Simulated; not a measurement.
# λ, α²F and ρ(T) of Ta2CS2 (R-3m), part 2 of 3

Question: is the lattice of Ta2CS2 (R-3m) stable, and if so, what are its coupling constant and resistivity?

DFT PBEsol, scalar-relativistic, plane waves, PAW.

So far. Step 2 (Relaxation): The largest force is now 0.0012 eV/Å and the largest stress component 0.039 GPa. Step 3 (Tight relaxation): The largest force is now 5.7e-5 eV/Å and the largest stress component 0.0012 GPa, small enough for phonons. The relaxed cell has a = 3.250, c = 25.933 Å (conventional setting).

### Step 4. Coupling and resistivity: q 3×3×3, k 9×9×9, scattering 18×18×18

Phonons, couplings and the Boltzmann equation in one run.

input.yaml

```yaml
crystal:
  lattice:
    - [1.6249557208, 0.9381686228, 8.6444860837]
    - [-1.6249557208, 0.9381686228, 8.6444860837]
    - [0.0, -1.8763372457, 8.6444860837]
  atoms:
    - { symbol: Ta, position: [0.6212384652, 0.6212384652, 0.6212384652] }
    - { symbol: Ta, position: [0.3787615348, 0.3787615348, 0.3787615348] }
    - { symbol: C, position: [0.0, 0.0, 0.0] }
    - { symbol: S, position: [0.7745082403, 0.7745082403, 0.7745082403] }
    - { symbol: S, position: [0.2254917597, 0.2254917597, 0.2254917597] }
kpoints:
  mp_grid: { grid: [9, 9, 9] }
hamiltonian:
  xc: pbesol
scf:
  occupations: { method: methfessel_paxton, width: 0.2 }
output:
  eigenvalues: true
phonons:
  method: dfpt
  qmesh: [3, 3, 3]
  temperatures: { t_max: 1000, t_step: 50 }
  qpath:
    path:
      - [[0.0, 0.0, 0.0], [0.5, 0.5, 0.5]]
      - [[0.5, 0.0, 0.0], [0.0, 0.0, 0.0]]
    npoints: 6
  electrical_resistivity:
    mesh: [18, 18, 18]
    temperatures: [20.0, 50.0, 80.0, 100.0, 150.0, 200.0, 273.0, 300.0, 400.0, 500.0, 600.0, 800.0]
  superconductivity: { mesh: [18, 18, 18] }
```

Command:

```sh
$ dft run input.yaml --threads 16 --pin off --max-ram 61440MiB --backend cuda --events-out ev --progress --plain --runs-dir out
```

Numbers of over 12 decimals in the logs are rounded to 6 here.

Log:

```text
Warning: phonons: the dynamical matrix that this run interpolates holds no multipole term above the dipole-dipole one, and a site of this crystal is no centre of inversion, so its interpolated transverse optical and acoustic branches and sound speeds can stay off near Gamma, and the density of states and the thermodynamics with them. What a run solves at a wave vector of phonons.qpoints, Gamma apart, where the deck admits one, is free of this, and under fd what a larger phonons.supercell samples
[...]
Crystal: 5 atoms, lattice volume = 79.070 Å³
Basis set: ecut = 420 eV, 1577 PW (Γ), exchange–correlation on 120×120×120 points (8 copies of the dense FFT grid, shifted against one another)
Bands: 26, of which v1, the nominal top of the filled ones, is band 21 counted from 1 (20 counted from 0)
Symmetry: 12 space group operations
k-points: 85 of 729
[...]
SCF iter   1: F=—  HF=-21634.576636 eV  |F-HF|=—  |Δ(HF+E_count)|=         —  Δρ=9.56e-3  dr2=3.58e-1  ethr=1.77e-3  ⟨swp⟩=5.5  Hψ=10285  notcnv=0
[...]
SCF iter   2: F=—  HF=-21634.546448 eV  |F-HF|=—  |Δ(HF+E_count)|=   3.02e-2  S|Δr|=    0.00e0  Δρ=5.53e-3  dr2=6.88e-2  ethr=8.52e-4  ⟨swp⟩=2.0  Hψ=3182  notcnv=0
[...]
SCF iter   9: F=-21634.534257 eV  HF=-21634.534257 eV  |F-HF|=3.64e-12  |Δ(HF+E_count)|=  2.91e-11  S|Δr|=    0.00e0  Δρ=7.17e-8  dr2=3.40e-12  ethr=1.00e-12  ⟨swp⟩=8.5  Hψ=17932  notcnv=0
SCF 1 converged in 9 iterations: F = -21634.534257 eV  dr2 = 3.40e-12
[...]
iter 1 solved again at ethr=2.46e-7 eV; its pass at ethr=3.10e-3 eV (dr2=1.03e-4 eV) is discarded
SCF iter   1: F=—  HF=-21634.534198 eV  |F-HF|=—  |Δ(HF+E_count)|=         —  Δρ=1.24e-6  dr2=1.11e-9  ethr=2.46e-7  ⟨swp⟩=4.1  Hψ=16956  notcnv=0
eigensolver tolerance schedule: the retry pair's looser diagonalisation over-reported the residual by 93105.99 of it (diagonalisation noise at an unbounded share of the residual, at the tolerance the schedule requests for it); recorded, not acted on — ethr = c·dr2/N_el stays at c = 1.0e-1
[...]
SCF 2 converged in 7 iterations: F = -21634.534257 eV  dr2 = 1.85e-12
[...]
SCF 3 converged in 9 iterations: F = -21634.534257 eV  dr2 = 3.21e-12
[...]
SCF converged after 9 iterations
[...]
zero-point energy: 0.276555 eV/cell   skipped modes (ω ≤ 0): 3   left out of the sums: 1.45e-5 of the cell's modes: C_V's classical limit lies that fraction below 3 k_B per atom; for a crystal, a wire or a layer, F and S can be off by more, and a phonons.interpolated_qmesh denser along its periods is the remedy for the sampling
--- Electrical resistivity: potentials and phonons of a 3×3×3 supercell ---
  scattering by harmonic phonons alone, with no dipole-dipole term; scattering by other electrons, impurities, surfaces and spin disorder is left out, and so is spin–orbit coupling
  the resistivity is that of a variational response, whose dependence on the energy is improved iteratively
  at the Fermi level of each mesh (of a tensor a third of its trace):
           mesh   spin    states/(eV spin)  plasma energy (eV)         λ      λ_tr    ħω_log (meV)
       18×18×18                     0.6183              4.0714    0.6078    0.7800          15.069
          9×9×9                     0.5205              3.4419    0.4986    0.5991          15.251
  resistivity on the deck's mesh, µΩ·cm:
     T (K)       trace/3  mesh converged            xx            yy            zz    lowest order   relaxation time
     20.00     5.2226e-1              no     1.1945e-1     1.1945e-1      1.3279e0       9.0429e-1         5.3328e-1
     50.00      8.3234e0              no      2.7058e0      2.7058e0      1.9559e1        9.7251e0          7.8869e0
     80.00      2.0562e1              no      6.9821e0      6.9821e0      4.7722e1        2.1970e1          1.9259e1
    100.00      2.9053e1              no      9.9098e0      9.9098e0      6.7341e1        3.0422e1          2.7189e1
    150.00      5.0310e1              no      1.7159e1      1.7159e1      1.1661e2        5.1837e1          4.7127e1
    200.00      7.1727e1              no      2.4436e1      2.4436e1      1.6631e2        7.3688e1          6.7263e1
    273.00      1.0309e2              no      3.5171e1      3.5171e1      2.3893e2        1.0607e2          9.6765e1
    300.00      1.1459e2              no      3.9155e1      3.9155e1      2.6547e2        1.1809e2          1.0758e2
    400.00      1.5623e2              no      5.3864e1      5.3864e1      3.6096e2        1.6224e2          1.4667e2
    500.00      1.9604e2              no      6.8421e1      6.8421e1      4.5128e2        2.0544e2          1.8396e2
    600.00      2.3403e2              no      8.2790e1      8.2790e1      5.3651e2        2.4745e2          2.1945e2
    800.00      3.0560e2              no      1.1100e2      1.1100e2      6.9479e2        3.2786e2          2.8608e2
  mean free path at 20 K (of a tensor a third of its trace): 1808 nm by what each carries, 1093 by the Fermi surface alone
[...]
the resistivity times a path that all electrons share, by the Fermi surface of the deck's mesh alone (a third of the trace): 5.117e-15 Ω·m²
  not converged in the mesh (λ; λ_tr; the resistivity at 20 K by 37.15 %; the resistivity at 50 K by 28.67 %; the resistivity at 80 K by 26.62 %; the resistivity at 100 K by 26.20 %; the resistivity at 150 K by 25.77 %; the resistivity at 200 K by 25.50 %; the resistivity at 273 K by 25.10 %; the resistivity at 300 K by 24.92 %; the resistivity at 400 K by 24.08 %; the resistivity at 500 K by 22.94 %; the resistivity [...]
  vibrations of 27 cells: unjudged by the run; compare a larger repeat
  the changes of the potential over all sites missed a rigid shift's by 0.00 % (the site terms' by 0.00 %)
--- Superconductivity: potentials and phonons of a 3×3×3 supercell ---
           mesh         λ    ħω_log (meV)  μ* declared at (meV)
       18×18×18    0.6078          15.069               29.484
          9×9×9    0.4986          15.251               29.328
  λ by the species' shares of the modes' patterns: Ta 0.4694, C 0.0631, S 0.0753
  with the Fermi level up to 80.1 meV (the hardest mode) off, states and modes as they are: density of states 0.4877 to 0.7612 /eV of one spin and cell, λ 0.4918 to 0.7295
  transition temperature on the deck's mesh (K), isotropic and anisotropic, restricted to the Fermi surface (FSR) and over the full bandwidth (FBW), and the last with the density of states resolved in a narrower window:
        μ*   McMillan   Allen–Dynes      iso. FSR      iso. FBW    aniso. FSR    aniso. FBW  narrow window
      0.08      5.062         5.261         4.475         4.489         4.594         4.586          4.586
      0.10      4.158         4.305         3.565         3.576         3.689         3.681          3.682
      0.12      3.333         3.439         2.789         2.799         2.915         2.910          2.911
      0.13      2.952         3.042         2.448         2.459         2.574         2.571          2.573
      0.14      2.594         2.669         2.137         2.148         2.263         2.262          2.264
      0.16      1.948         2.000         1.600         1.613         1.724         1.727          1.730
      0.20      0.953         0.975         0.827         0.842         0.939         0.948          0.951
  isotope coefficients −∂ln Tc/∂ln M under μ* = 0.13, the force constants as they are, of the isotropic transitions restricted to the Fermi surface and over the full bandwidth: Ta 0.426 and 0.428, C -0.042 and -0.043, S 0.003 and 0.003
  gaps at the Fermi level over the full bandwidth under μ* = 0.1, 0.920 K: 0.302 to 0.673 meV
[...]
not converged in the mesh (λ, the transition temperature): between neighbouring meshes, the two finest first, λ moves by 17.97 % and the anisotropic transition temperature over the full bandwidth at μ* = 0.13 by 54.85 %; converged means that the two finest part by at most 2.00 % and 5.00 %
  vibrations of 27 cells: unjudged by the run; compare a larger repeat
[...]
```

Run time: 1.7 min. Hardware: 1 × NVIDIA GB200 with 16 threads of Arm Neoverse V2, shared host; peak memory 5.6 GiB.

Numbers from this step:

| Item | Value |
| --- | --- |
| zero-point energy | 0.2766 eV/cell |
| share of imaginary modes in the plain interpolation between solved wavevectors | 0 |
| highest frequency, solved or plainly interpolated | 646.1 cm⁻¹ |
| Debye temperature (second moment) | 649 K |
| resistivity at 300 K | 114.6 μΩ cm, mean of the axes |
| coupling constant λ | 0.6078 |
| density of states at the Fermi level | 0.6183 states/eV a spin and cell |
| log mean phonon energy ħω_log | 15.07 meV |
| transport coupling constant λ_tr | 0.8534, 0.8534, 0.6333 (xx, yy, zz) |
| Drude plasma energy | 4.855, 4.855, 1.606 eV (xx, yy, zz) |
| resistivity times mean free path | 13.94, 13.94, 125.7 × 10⁻¹⁶ Ω m² (xx, yy, zz) |
| second-moment phonon energy ħω₂ | 29.48 meV |

Solved on the 3×3×3 mesh alone; all other wavevectors are interpolated. The phonon branches at the labelled points (cm⁻¹):

| point | branch 1 | branch 2 | branch 3 | branch 4 | branch 12 | branch 13 | branch 14 | branch 15 |
| --- | --- | --- | --- | --- | --- | --- | --- | --- |
| Γ | 0 | 0 | 0 | 116 | 384 | 596 | 622 | 622 |
| halfway | 9 | 9 | 14 | 116 | 382 | 595 | 621 | 621 |
| T | 12 | 12 | 23 | 115 | 375 | 593 | 620 | 620 |
| jump to L | 106 | 114 | 135 | 142 | 348 | 588 | 640 | 643 |
| halfway | 79 | 94 | 125 | 133 | 361 | 592 | 642 | 644 |
| Γ | 0 | 0 | 0 | 116 | 384 | 596 | 622 | 622 |

The Eliashberg function α²F has structure finer than the step of the table below, so its rows give means over 2.5 meV, whole bins alone (the curve runs from 0.313 to 79.8 meV). Peaks (meV: height): α²F 13.46: 0.475, 19.09: 0.364, 34.11: 0.117, 42.87: 0.110, 72.91: 0.789, 79.17: 0.823; α²F tr 13.46: 0.703, 19.09: 0.593, 42.87: 0.125, 72.91: 0.829, 79.17: 0.974.

The Eliashberg function α²F by phonon energy; means over each step:

| phonon energy (meV) | α²F | α²F tr |
| --- | --- | --- |
| 2.5 | 0.00169 | 0.00142 |
| 5.0 | 0.0469 | 0.0560 |
| 7.5 | 0.151 | 0.198 |
| 10.0 | 0.121 | 0.176 |
| 12.5 | 0.275 | 0.413 |
| 15.0 | 0.245 | 0.309 |
| 17.5 | 0.0962 | 0.128 |
| 20.0 | 0.210 | 0.309 |
| 22.5 | 0.00991 | 0.00846 |
| 25.0 | 0 | 0 |
| 27.5 | 0.00347 | 0.00199 |
| 30.0 | 0.0760 | 0.0530 |
| 32.5 | 0.100 | 0.0716 |
| 35.0 | 0.0802 | 0.0640 |
| 37.5 | 0.0542 | 0.0427 |
| 40.0 | 0.0366 | 0.0342 |
| 42.5 | 0.0676 | 0.0765 |
| 45.0 | 0.0329 | 0.0375 |
| 47.5 | 0.00681 | 0.00556 |
| 50.0 | 0 | 0 |
| 52.5 | 0 | 0 |
| 55.0 | 0 | 0 |
| 57.5 | 0 | 0 |
| 60.0 | 0 | 0 |
| 62.5 | 0 | 0 |
| 65.0 | 0 | 0 |
| 67.5 | 0 | 0 |
| 70.0 | 0 | 0 |
| 72.5 | 0.288 | 0.315 |
| 75.0 | 0.0302 | 0.0395 |
| 77.5 | 0.298 | 0.338 |

Resistivity, by row:

| T (K) | ρ_xx (μΩ cm) | ρ_yy | ρ_zz | ρ by Ziman's lowest order, mean | ρ by relaxation times, mean | within 2 % of the coarser mesh |
| --- | --- | --- | --- | --- | --- | --- |
| 20 | 0.1195 | 0.1195 | 1.328 | 0.9043 | 0.5333 | no |
| 50 | 2.706 | 2.706 | 19.56 | 9.725 | 7.887 | no |
| 80 | 6.982 | 6.982 | 47.72 | 21.97 | 19.26 | no |
| 100 | 9.91 | 9.91 | 67.34 | 30.42 | 27.19 | no |
| 150 | 17.16 | 17.16 | 116.6 | 51.84 | 47.13 | no |
| 200 | 24.44 | 24.44 | 166.3 | 73.69 | 67.26 | no |
| 273 | 35.17 | 35.17 | 238.9 | 106.1 | 96.77 | no |
| 300 | 39.16 | 39.16 | 265.5 | 118.1 | 107.6 | no |
| 400 | 53.86 | 53.86 | 361 | 162.2 | 146.7 | no |
| 500 | 68.42 | 68.42 | 451.3 | 205.4 | 184 | no |
| 600 | 82.79 | 82.79 | 536.5 | 247.4 | 219.4 | no |
| 800 | 111 | 111 | 694.8 | 327.9 | 286.1 | no |

Some points of the scattering mesh along the symmetry lines, up to three branches each (those of largest λ), at most 39 rows; the frequencies are those of the scattering step, which can differ from the solved and plainly interpolated ones; single rows converge slowly. Mode couplings:

| q1 | q2 | q3 | branch | ħω (meV) | λ_q | half width (meV) |
| --- | --- | --- | --- | --- | --- | --- |
| 0.1667 | 0.1667 | 0.1667 | 3 | 1.19 | 0.41 | 0.00112 |
| 0.1667 | 0.1667 | 0.1667 | 7 | 29.1 | 0.208 | 0.343 |
| 0.1667 | 0.1667 | 0.1667 | 8 | 29.1 | 0.208 | 0.343 |
| 0.5 | 0.5 | 0.5 | 3 | 2.81 | 0.0863 | 0.00133 |
| 0.5 | 0.5 | 0.5 | 7 | 28.83 | 0.172 | 0.278 |
| 0.5 | 0.5 | 0.5 | 8 | 28.83 | 0.172 | 0.278 |
| 0.5 | 0 | 0 | 1 | 13.11 | 0.1 | 0.0334 |
| 0.5 | 0 | 0 | 2 | 14.13 | 0.188 | 0.073 |
| 0.5 | 0 | 0 | 6 | 19.59 | 0.161 | 0.12 |
| 0.1667 | 0 | 0 | 2 | 8.99 | 0.0408 | 0.00641 |
| 0.1667 | 0 | 0 | 3 | 12.64 | 0.0252 | 0.00781 |
| 0.1667 | 0 | 0 | 7 | 30.7 | 0.0266 | 0.0487 |

The Eliashberg function α²F has structure finer than the step of the table below, so its rows give means over 5 meV, whole bins alone (the curve runs from 0.313 to 79.8 meV). Peaks (meV: height): α²F 13.5: 0.475, 19.1: 0.364, 72.9: 0.789, 79.2: 0.823; Ta 6.6: 0.178, 13.5: 0.457, 19.1: 0.347; C 72.9: 0.775, 79.2: 0.809; S 31.6: 0.103, 34.1: 0.109, 39.1: 0.066, 42.9: 0.101.

Eliashberg function α²F against phonon energy; means over each step:

| phonon energy (meV) | α²F | Ta | C | S |
| --- | --- | --- | --- | --- |
| 5 | 0.0643 | 0.0636 | 1.2e-4 | 6.5e-4 |
| 10 | 0.137 | 0.134 | 4.6e-4 | 0.00282 |
| 15 | 0.251 | 0.239 | 0.00102 | 0.0108 |
| 20 | 0.125 | 0.116 | 8.2e-4 | 0.00894 |
| 25 | 1.1e-4 | 8.9e-5 | 0 | 2.1e-5 |
| 30 | 0.0653 | 0.00696 | 0 | 0.0584 |
| 35 | 0.0777 | 0.00550 | 8.9e-5 | 0.0721 |
| 40 | 0.0448 | 0.00216 | 1.0e-4 | 0.0425 |
| 45 | 0.0408 | 0.00409 | 7.3e-5 | 0.0366 |
| 50 | 4.3e-4 | 6.8e-5 | 0 | 3.6e-4 |
| 55 | 0 | 0 | 0 | 0 |
| 60 | 0 | 0 | 0 | 0 |
| 65 | 0 | 0 | 0 | 0 |
| 70 | 0.0283 | 2.6e-4 | 0.0279 | 1.7e-4 |
| 75 | 0.172 | 0.00190 | 0.168 | 0.00151 |

λ by element:

| share in the modes' patterns | λ |
| --- | --- |
| Ta | 0.4694 |
| C | 0.06311 |
| S | 0.07535 |

λ by pair of elements:

| motions of the sites of | λ |
| --- | --- |
| Ta-Ta | 0.7069 |
| Ta-C | -0.2169 |
| Ta-S | -0.1824 |
| C-C | 0.1511 |
| C-S | 0.02017 |
| S-S | 0.129 |

Largest shares of lambda; single rows converge slowly. Strongest modes:

| q1 | q2 | q3 | star | branch | ħω (meV) | λ_q | half width (meV) |
| --- | --- | --- | --- | --- | --- | --- | --- |
| 0.1111 | 0.4444 | -0.2222 | 12 | 1 | 5.171 | 4.631 | 0.2405 |
| 0.05556 | 0.3889 | -0.2778 | 12 | 1 | 5.171 | 4.591 | 0.2384 |
| 0 | 0.3333 | -0.3889 | 12 | 1 | 6.64 | 2.536 | 0.2172 |
| 0.05556 | 0.4444 | -0.2778 | 12 | 1 | 6.635 | 2.528 | 0.2162 |
| 0.05556 | 0.3889 | -0.3333 | 12 | 1 | 6.645 | 2.517 | 0.2159 |
| 0.1111 | -0.5 | -0.2222 | 12 | 1 | 6.63 | 2.514 | 0.2147 |
| 0.1667 | 0.4444 | -0.1667 | 12 | 1 | 6.627 | 2.502 | 0.2134 |
| 0.1111 | 0.3889 | -0.2222 | 12 | 1 | 6.624 | 2.491 | 0.2123 |

300 K. Table of cumulative share of the conductivity by mean free path:

| mean free path (nm) | along x | along z |
| --- | --- | --- |
| 1.26 | 0.00272 | 0.00224 |
| 1.41 | 0.00484 | 0.00367 |
| 1.58 | 0.00767 | 0.00653 |
| 1.78 | 0.0114 | 0.0107 |
| 2.00 | 0.0195 | 0.0203 |
| 2.24 | 0.0325 | 0.0335 |
| 2.51 | 0.0564 | 0.0507 |
| 2.82 | 0.108 | 0.0815 |
| 3.16 | 0.197 | 0.151 |
| 3.55 | 0.346 | 0.268 |
| 3.98 | 0.531 | 0.502 |
| 4.47 | 0.772 | 0.731 |
| 5.01 | 0.920 | 0.897 |
| 5.62 | 0.998 | 0.998 |

Resistivity by mesh:

| mesh | T (K) | mean rho (μΩ cm) |
| --- | --- | --- |
| 18x18x18 | 20 | 0.5223 |
| 18x18x18 | 300 | 114.6 |
| 18x18x18 | 800 | 305.6 |
| 9x9x9 | 20 | 0.3421 |
| 9x9x9 | 300 | 94.13 |
| 9x9x9 | 800 | 268.5 |

Rigid bands, phonons held. The density of states per spin and coupling constant by shift of the Fermi level:

| shift of the Fermi level (eV) | N (states/eV a spin) | λ |
| --- | --- | --- |
| -0.24 | 0.488 | 0.387 |
| -0.22 | 0.421 | 0.386 |
| -0.20 | 0.421 | 0.398 |
| -0.18 | 0.446 | 0.425 |
| -0.16 | 0.440 | 0.433 |
| -0.14 | 0.433 | 0.447 |
| -0.12 | 0.463 | 0.473 |
| -0.10 | 0.481 | 0.487 |
| -0.08 | 0.488 | 0.492 |
| -0.06 | 0.518 | 0.517 |
| -0.04 | 0.551 | 0.547 |
| -0.02 | 0.585 | 0.577 |
| 0.00 | 0.618 | 0.608 |
| 0.02 | 0.661 | 0.641 |
| 0.04 | 0.707 | 0.685 |
| 0.06 | 0.719 | 0.695 |
| 0.08 | 0.761 | 0.729 |
| 0.10 | 0.873 | 0.815 |
| 0.12 | 0.948 | 0.875 |
| 0.14 | 0.936 | 0.871 |
| 0.16 | 0.831 | 0.796 |
| 0.18 | 0.778 | 0.762 |
| 0.20 | 0.776 | 0.763 |
| 0.22 | 0.760 | 0.749 |
| 0.24 | 0.751 | 0.740 |

Share of the Fermi-level states against lambda of a state:

| lambda of a state | share of the Fermi-level states |
| --- | --- |
| 0.340 | 0.0074 |
| 0.359 | 0 |
| 0.377 | 0 |
| 0.396 | 0 |
| 0.415 | 0 |
| 0.434 | 0 |
| 0.453 | 0.0949 |
| 0.472 | 0.0055 |
| 0.490 | 6.0e-4 |
| 0.509 | 0.0014 |
| 0.528 | 0.0214 |
| 0.547 | 0.0726 |
| 0.566 | 0.0278 |
| 0.585 | 0.108 |
| 0.604 | 0.131 |
| 0.622 | 0.118 |
| 0.641 | 0.097 |
| 0.660 | 0.137 |
| 0.679 | 0.098 |
| 0.698 | 0.0357 |
| 0.717 | 0.0239 |
| 0.735 | 0.01 |
| 0.754 | 0.0106 |
| 0.773 | 4.0e-4 |

Harmonic. Thermo, by row:

| T (K) | F_vib (meV/atom) | S (J/mol-atom/K) | C_V (J/mol-atom/K) |
| --- | --- | --- | --- |
| 0 | 55.31 | 0 | 0 |
| 50 | 55.04 | 1.811 | 4.048 |
| 100 | 52.9 | 6.588 | 10.12 |
| 150 | 48.19 | 11.55 | 14.35 |
| 200 | 41.01 | 16.09 | 17.2 |
| 250 | 31.6 | 20.15 | 19.15 |
| 300 | 20.2 | 23.77 | 20.5 |
| 350 | 7.03 | 27.01 | 21.46 |
| 400 | -7.74 | 29.92 | 22.15 |
| 450 | -23.94 | 32.56 | 22.67 |
| 500 | -41.44 | 34.97 | 23.05 |
| 550 | -60.14 | 37.18 | 23.36 |
| 600 | -79.95 | 39.22 | 23.59 |
| 650 | -100.8 | 41.12 | 23.78 |
| 700 | -122.5 | 42.89 | 23.93 |
| 750 | -145.2 | 44.54 | 24.05 |
| 800 | -168.7 | 46.1 | 24.16 |
| 850 | -193 | 47.56 | 24.24 |
| 900 | -218 | 48.95 | 24.32 |
| 950 | -243.7 | 50.27 | 24.38 |
| 1000 | -270.1 | 51.52 | 24.43 |

Harmonic mean-square displacement, third of the trace. U eq, by row:

| T (K) | Ta1 U_eq (Å²) | Ta2 U_eq (Å²) | C3 U_eq (Å²) | S4 U_eq (Å²) | S5 U_eq (Å²) |
| --- | --- | --- | --- | --- | --- |
| 0 | 8.00e-4 | 8.00e-4 | 0.0025 | 0.00198 | 0.00198 |
| 100 | 0.00193 | 0.00193 | 0.00337 | 0.00295 | 0.00295 |
| 300 | 0.00525 | 0.00525 | 0.00574 | 0.00627 | 0.00627 |
| 600 | 0.01039 | 0.01039 | 0.01004 | 0.01194 | 0.01194 |

The self-energy step met imaginary modes, so this run fell back to plain Fourier phonons and is not comparable with runs that kept it. By its own test the run is not converged in the mesh. λ = 0.608 and 115 μΩ cm at 300 K. The run's own test puts 25 % between its two finest meshes on the component of the resistivity at 300 K that moves most, so it is not converged. By the run's own test λ moves by 18 % between its two finest scattering meshes.

(Part 2 of 3 ends here.)

[Logs are printed without paths, hosts, clocks, repeated set-up lines and the standing remarks that a program may print on its own settings, such as how far it seeks lower states.]

[Hosts, paths, dates, database ids (printed as entryN), source tags and the programs' standing remarks are cut or masked in the printed files.]
